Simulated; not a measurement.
**Starting-point dependence of the GW gap of HfSiO4 (Hafnon)**

One-shot GW is not self-consistent; how far does the start matter for HfSiO4 (Hafnon)?

Calculated with an electronic-structure code; G0W0 on several functionals, plane waves, PAW.

This is a report of a sequence of runs, with most program output left out.

In doubt: masses and optical values from hybrid runs of this build are listed as unsure (steps 3, 4), which bears on the screening that GW takes from such a start.

**1. The starting structure**

It takes space group I4_1/amd (No. 141, tetragonal). Conventional cell: a = 6.572 Å, b = 6.572 Å, c = 5.963 Å, α = 90.00°, β = 90.00°, γ = 90.00°. Nearest to Hf lie 8 O at 2.11 to 2.26 Å. Nearest to Si lie 4 O at 1.62 Å. Nearest to O lie 1 Si at 1.62 Å and 2 Hf at 2.11 to 2.26 Å. Farther neighbours and most contacts between anions are not listed.

The cell and positions come from the Crystallography Open Database and are kept as given unless a step says otherwise. Spin-orbit coupling is left out unless a step names it.

**2. G0W0 on PBE**

G0W0 replaces the xc potential by the self-energy, built once from these orbitals. Only a window of levels is corrected, while the sums run over the empty bands that the input names. This step takes PAW set soft_1 files.

This step: G0W0 on PBE, plane waves, PAW; PAW set soft_1.

input.yaml reads:

```yaml
crystal:
  lattice:
    - [-3.28625, 3.28625, 2.9816]
    - [3.28625, -3.28625, 2.9816]
    - [3.28625, 3.28625, -2.9816]
  atoms:
    - { symbol: Hf, position: [0.75, 0.25, 0.5] }
    - { symbol: Hf, position: [0.0, 0.0, 0.0] }
    - { symbol: Si, position: [0.25, 0.75, 0.5] }
    - { symbol: Si, position: [0.5, 0.5, 0.0] }
    - { symbol: O, position: [0.1353, 0.3198, 0.8155] }
    - { symbol: O, position: [0.0698, 0.7543, 0.6845] }
    - { symbol: O, position: [0.5043, 0.3198, 0.1845] }
    - { symbol: O, position: [0.0698, 0.3853, 0.3155] }
    - { symbol: O, position: [0.6147, 0.9302, 0.6845] }
    - { symbol: O, position: [0.6802, 0.8647, 0.1845] }
    - { symbol: O, position: [0.2457, 0.9302, 0.3155] }
    - { symbol: O, position: [0.6802, 0.4957, 0.8155] }
kpoints:
  mp_grid: { grid: [4, 4, 4] }
hamiltonian:
  xc: pbe
  pseudopotentials: { kind: paw, paw: { folder: soft_1 } }
scf:
  occupations: { method: fixed }
gw:
  n_empty_bands: 328
  ecut_chi: 108
  qp_bands: [v4, c4]
  qp_kpoints: band_edges
  screening: { model: contour_deformation }
```

On the command line:

```sh
$ dft run input.yaml --threads 4 --pin off --max-ram 138240MiB --backend cuda --events-out ev --progress --plain --runs-dir out --devices 1 --max-vram 26GiB
```

Wall time 27 s (1 × NVIDIA H100 80GB HBM3 (shared by 3 runs) with 4 threads of AMD EPYC 7R13 (Zen 3), shared host); peak memory 1.6 GiB; 46 s of CPU time.

Numbers from this step:

* bands summed: 382
* RPA ε∞ on this mesh (eigenvalues): 3.697, 3.697, 3.904
* plane waves in the screening matrix: 345
* q-points in the mesh: 64
* G0W0 gap on the mesh: 7.472 eV
* k of the valence top: 0, 0, 0
* k of the conduction bottom: 0, 0, -0.5
* starting gap on the mesh: 5.472 eV
* Z at the valence top: 0.7789
* Z at the conduction bottom: 0.8236
* least direct G0W0 gap on the computed points: 7.966 eV

The gap on the mesh goes from 5.47 eV to 7.47 eV, a correction of +2.00 eV. Between the two edge states, bare exchange in place of the xc potential would open the gap by 11.43 eV, and correlation takes back 9.43 eV.

**3. G0W0 on HSE06**

The same correction from a different start measures what one shot leaves open.

This step: G0W0 on HSE06, plane waves, PAW; PAW set soft_1.

Changes to input.yaml since step 2:

```diff
@@ -21,3 +21,3 @@
 hamiltonian:
-  xc: pbe
+  xc: hse06
   pseudopotentials: { kind: paw, paw: { folder: soft_1 } }
```

Run time: 55 s. Hardware: 1 × NVIDIA H100 80GB HBM3 (shared by 3 runs) with 4 threads; peak memory 2.2 GiB.

This step gave:

```
bands summed                                 : 382
RPA ε∞ on this mesh (eigenvalues)            : 3.093, 3.093, 3.257
plane waves in the screening matrix          : 345
q-points in the mesh                         : 64
G0W0 gap on the mesh                         : 8.250 eV
k of the valence top                         : 0, 0, 0
k of the conduction bottom                   : 0, 0, -0.5
starting gap on the mesh                     : 7.285 eV
Z at the valence top                         : 0.8108
Z at the conduction bottom                   : 0.8511
least direct G0W0 gap on the computed points : 8.741 eV
```

Against the run with 4×4×4 mesh, 328 empty bands, screening to 108 eV, PAW set soft_1 files on PBE, the gap moves by +0.78 eV, while the start moved by +1.81 eV.

**4. G0W0 on PBE0**

This step: G0W0 on PBE0, plane waves, PAW; PAW set soft_1.

Changes to input.yaml since step 3:

```diff
@@ -21,3 +21,3 @@
 hamiltonian:
-  xc: hse06
+  xc: pbe0
   pseudopotentials: { kind: paw, paw: { folder: soft_1 } }
```

It took 69 s on 1 × NVIDIA H100 80GB HBM3 (shared by 3 runs) with 4 threads; peak memory 2.2 GiB; 81 s of CPU time.

Numbers from this step:

```yaml
bands_summed: 382
rpa_eps_infinity_on_this_mesh_eigenvalues: 2.975, 2.975, 3.129
plane_waves_in_the_screening_matrix: 345
g0w0_gap_on_the_mesh: 8.472 eV
k_of_the_valence_top: 0, 0, 0
k_of_the_conduction_bottom: 0, 0, -0.5
starting_gap_on_the_mesh: 8.061 eV
least_direct_g0w0_gap_on_the_computed_points: 8.964 eV
```

Against the run with 4×4×4 mesh, 328 empty bands, screening to 108 eV, PAW set soft_1 files on HSE06, the gap moves by +0.22 eV, while the start moved by +0.78 eV.

**5. Side by side**

All on the 4×4×4 mesh with 328 empty bands and screening to 108 eV. Times are wall times on 1 × NVIDIA H100 80GB HBM3 (shared by 3 runs) with 4 threads of AMD EPYC 7R13 (Zen 3), shared host, good to a factor of about two.

```csv
start,starting gap (eV),shift (eV),G0W0 gap (eV),RPA ε∞ (harmonic mean),"Z (valence, conduction)",time
PBE,5.47,+2.00,7.47,3.76,"0.78, 0.82",27 s
HSE06,7.29,+0.96,8.25,3.15,"0.81, 0.85",55 s
PBE0,8.06,+0.41,8.47,3.02,"0.82, 0.86",69 s
```

How the two edges are built up, in eV (the quasiparticle level is the starting level plus Σx plus Σc less Vxc):

```csv
run,edge,start,Σx,Σc,Vxc,Z,QP
PBE,valence top,9.44,-26.62,4.78,-20.95,0.78,8.56
PBE,conduction bottom,14.91,-10.98,-4.65,-16.75,0.82,16.03
HSE06,valence top,8.21,-26.63,4.30,-22.20,0.81,8.08
HSE06,conduction bottom,15.50,-10.50,-4.36,-15.69,0.85,16.33
PBE0,valence top,7.81,-26.63,4.17,-22.61,0.82,7.96
PBE0,conduction bottom,15.87,-10.46,-4.25,-15.26,0.86,16.43
```

For a hybrid start, Vxc holds its share of exact exchange.

**6. Results**

| Quantity | Value |
| --- | --- |
| G0W0@PBE | 7.47 eV (start 5.47 eV) |
| G0W0@HSE06 | 8.25 eV (start 7.29 eV) |
| G0W0@PBE0 | 8.47 eV (start 8.06 eV) |
| known limits | not at the basis limit; no spin-orbit coupling |

In words: The starting gaps span 2.59 eV and the G0W0 gaps 1.00 eV. Between PBE and PBE0, 1.00 eV of the 2.59 eV survives, 39 %. PBE0 screens less than PBE (ε∞ 3.02 against 3.76). Of the 1.00 eV by which its G0W0 gap is higher, the correlation part gives +1.01 eV, and exchange with the one-particle terms, which follow the orbitals, −0.01 eV. The smallest correction, +0.41 eV, is on PBE0, the start nearest to reproducing itself. Bands and cutoff are finite, so the gap is not at the basis limit. The miss can reach some tenths of an eV and take either sign; the mesh is an error of its own. The many-body steps are scalar-relativistic: spin-orbit coupling is not in them.

[Paths, hosts, dates, memory and timing lines, banners, echoed tables and standing remarks are left out of the program output.]

[Logs are printed without paths, hosts, clocks, repeated set-up lines and the standing remarks that a program may print on its own settings, such as how far it seeks lower states.]

[Runs of the session that timed out or met a known fault of the program may be left out.]

[Cells called generated may have been cut or substituted from an entry of the Crystallography Open Database or the Materials Project.]

[Hosts, paths, dates, database ids (printed as entryN), source tags and the programs' standing remarks are cut or masked in the printed files.]
